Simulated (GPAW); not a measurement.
# SnO (Pmn2_1): G0W0 on several meshes in GPAW

Aim: the GW shift of SnO (Pmn2_1) against the k mesh.

Main program and level: GPAW 26.7.0; LDA and many-body steps on it, plane waves.

Most raw output is cut from this account.

## (1) Starting point

Symmetry: Pmn2_1, No. 31, orthorhombic system. Conventional cell: a = 3.355 Å, b = 5.674 Å, c = 4.222 Å, α = 90.00°, β = 90.00°, γ = 90.00°. Sn has 3 O at 2.15 to 2.16 Å nearest. Nearest to O lie 3 Sn at 2.15 to 2.16 Å. Farther neighbours and most contacts between anions are not listed.

Structure file:

```xyz
4
Lattice="3.3550 0.0000 0.0000 0.0000 5.6741 0.0000 0.0000 0.0000 4.2220" Properties=species:S:1:pos:R:3 pbc="T T T"
Sn    0.0000    1.3159    2.1665
Sn    1.6775    4.3582    0.0555
O     0.0000    5.0570    3.1110
O     1.6775    0.6171    1.0000
```

The cell and positions are those that the Materials Project relaxed with its own functionals (PBE, PBE+U or r2SCAN), kept fixed. This is not the form that SnO usually takes at ambient conditions.

## (2) Empty states on the mesh, 4×2×2 mesh, 192 bands

This step: GPAW 26.7.0; DFT, LDA, plane waves, PAW.

The sums over transitions need many empty states on a uniform mesh; this step solves for them.

Input file run.py:

```python
import json
import numpy as np
from gpaw.mpi import world
from gpaw import GPAW

calc = GPAW('gs.gpw').fixed_density(kpts={'size': (4, 2, 2), 'gamma': True},
    parallel={'domain': 1, 'band': 1},
    txt='nscf.txt')
calc.diagonalize_full_hamiltonian(nbands=192)
calc.write('full.gpw', mode='all')
res = {}
kpts = calc.get_ibz_k_points()
res['kpts'] = kpts
res['eigenvalues'] = [calc.get_eigenvalues(kpt=k) for k in range(len(kpts))]
res['n_electrons'] = calc.get_number_of_electrons()

if world.rank == 0:
    with open('result.json', 'w') as f:
        json.dump(res, f, default=lambda x: x.tolist())
```

The run is started by

```
mpirun -n 4 gpaw python run.py
```

Elapsed: 48 s, on 4 MPI ranks of Arm Neoverse V2, shared host; peak memory 3 GiB; 3.2 min of CPU time.

Numbers from this step:

- gap: 1.853 eV
- k of the valence top: 0, 0, 0
- k of the conduction bottom: 0.5, 0.5, 0
- least direct gap: 2.593 eV
- k points computed: 12
- lowest point of the top converged band, above the valence top: 87.1081 eV

On this mesh the gap is 1.853 eV.

## (3) 4×2×2

G0W0 replaces the xc potential by the self-energy, built once from these orbitals. Only a window of levels is corrected, while the sums run over the empty bands that the input names.

This step: G0W0 on LDA, plane waves, PAW.

Input file run.py:

```python
import json
import numpy as np
from gpaw.mpi import world
from gpaw.response.g0w0 import G0W0

gw = G0W0('full.gpw',
    filename='gw',
    kpts=[0, 10],
    bands=(18, 22),
    ecut=60,
    nbands=84,
    integrate_gamma='WS',
    ppa=True)
gw.calculate()
res = {mode: {k: v for k, v in r.items() if k != 'sigma_eskwn'}
       for mode, r in gw.all_results.items()}

if world.rank == 0:
    with open('result.json', 'w') as f:
        json.dump(res, f, default=lambda x: x.tolist())
```

The run is started by

```
mpirun -n 4 gpaw python run.py
```

It took 16 s on 4 MPI ranks; peak memory 1.1 GiB; 64 s of CPU time.

This step gave:

* G0W0 gap on the points computed: 2.537 eV
* least direct G0W0 gap on the computed points: 3.310 eV
* Z at the valence top: 0.7768
* Z at the conduction bottom: 0.8033
* starting gap on the mesh: 1.853 eV
* k of the valence top: 0, 0, 0
* k of the conduction bottom: 0.5, 0.5, 0

The gap on the mesh goes from 1.85 eV to 2.54 eV, a correction of +0.68 eV.

## (4) Empty states on the mesh, 2×1×2 mesh, 94 bands

This step: DFT, LDA, plane waves, PAW.

Input file run.py:

```python
import json
import numpy as np
from gpaw.mpi import world
from gpaw import GPAW

calc = GPAW('gs.gpw').fixed_density(kpts={'size': (2, 1, 2), 'gamma': True},
    nbands=109,
    convergence={'bands': 94},
    txt='nscf.txt')
calc.write('full.gpw', mode='all')
res = {}
kpts = calc.get_ibz_k_points()
res['kpts'] = kpts
res['eigenvalues'] = [calc.get_eigenvalues(kpt=k) for k in range(len(kpts))]
res['n_electrons'] = calc.get_number_of_electrons()

if world.rank == 0:
    with open('result.json', 'w') as f:
        json.dump(res, f, default=lambda x: x.tolist())
```

The run is started by

```
mpirun -n 4 gpaw python run.py
```

The job ended after 7.5 s (4 MPI ranks; peak memory 0.81 GiB; 30 s of CPU time).

Numbers from this step:

- gap: 2.095 eV
- k of the valence top: 0, 0, 0
- k of the conduction bottom: 0.5, 0, 0.5
- least direct gap: 2.593 eV
- k points computed: 4
- lowest point of the top converged band, above the valence top: 47.14 eV

On this mesh the gap is 2.095 eV.

## (5) 2×1×2

This step: G0W0 on LDA, plane waves, PAW.

Input file run.py:

```python
import json
import numpy as np
from gpaw.mpi import world
from gpaw.response.g0w0 import G0W0

gw = G0W0('full.gpw',
    filename='gw',
    kpts=[0, 3],
    bands=(18, 22),
    ecut=60,
    nbands=84,
    integrate_gamma='WS',
    ppa=True)
gw.calculate()
res = {mode: {k: v for k, v in r.items() if k != 'sigma_eskwn'}
       for mode, r in gw.all_results.items()}

if world.rank == 0:
    with open('result.json', 'w') as f:
        json.dump(res, f, default=lambda x: x.tolist())
```

The run is started by

```
mpirun -n 4 gpaw python run.py
```

The job ended after 4.5 s (4 MPI ranks; peak memory 1.1 GiB; 18 s of CPU time).

This step gave:

```yaml
g0w0_gap_on_the_points_computed: 2.534 eV
least_direct_g0w0_gap_on_the_computed_points: 3.267 eV
z_at_the_valence_top: 0.7726
z_at_the_conduction_bottom: 0.7974
starting_gap_on_the_mesh: 2.095 eV
k_of_the_valence_top: 0, 0, 0
k_of_the_conduction_bottom: 0.5, 0, 0.5
```

Against G0W0 in GPAW (4×2×2 mesh, 84 bands, screening to 60 eV, Godby-Needs plasmon pole), the gap moves by −0.003 eV.

## (6) Side by side

Times are wall times on 4 MPI ranks of Arm Neoverse V2, shared host, good to a factor of about two.

```tsv
run	mesh	bands	screening cutoff (eV)	DFT gap (eV)	gap on the mesh (eV)	direct (eV)	time
4×2×2	4×2×2	84	60	1.853	2.537	3.310	16 s
2×1×2	2×1×2	84	60	2.095	2.534	3.267	4.5 s
```

## (7) Results

```yaml
4x2x2: 2.537 eV
2x1x2: 2.534 eV
known_limits: not at the basis limit; no spin-orbit coupling; coarse k mesh
```

2×1×2: −0.003 eV against 4×2×2, +0.242 eV of it in the start. Bands and cutoff are finite, so the gap is not at the basis limit. The miss can reach some tenths of an eV and take either sign; the mesh is an error of its own. These stock PAW sets were not made for GW. In the G0W0 runs levels were corrected at 2 k points alone, so a gap called «on the mesh» is the least over those, and an edge elsewhere would be missed. A denser mesh or path gives a starting gap of 1.37 eV: the GW mesh misses a band edge, so its gaps are not the fundamental one. The 4×2×2 mesh is coarse for this cell, which bears on the long-range parts of exchange and screening. Mesh or cutoff lie under what a gap needs, so these runs test behaviour and cost; their gaps are not to be quoted. The many-body steps are scalar-relativistic: spin-orbit coupling is not in them.

[Paths, hosts, dates, memory and timing lines, banners, echoed tables and standing remarks are left out of the program output.]

[Logs are printed without paths, hosts, clocks, repeated set-up lines and the standing remarks that a program may print on its own settings, such as how far it seeks lower states.]

[Runs of the session that timed out or met a known fault of the program may be left out.]

[Hosts, paths, dates, database ids (printed as entryN), source tags and the programs' standing remarks are cut or masked in the printed files.]
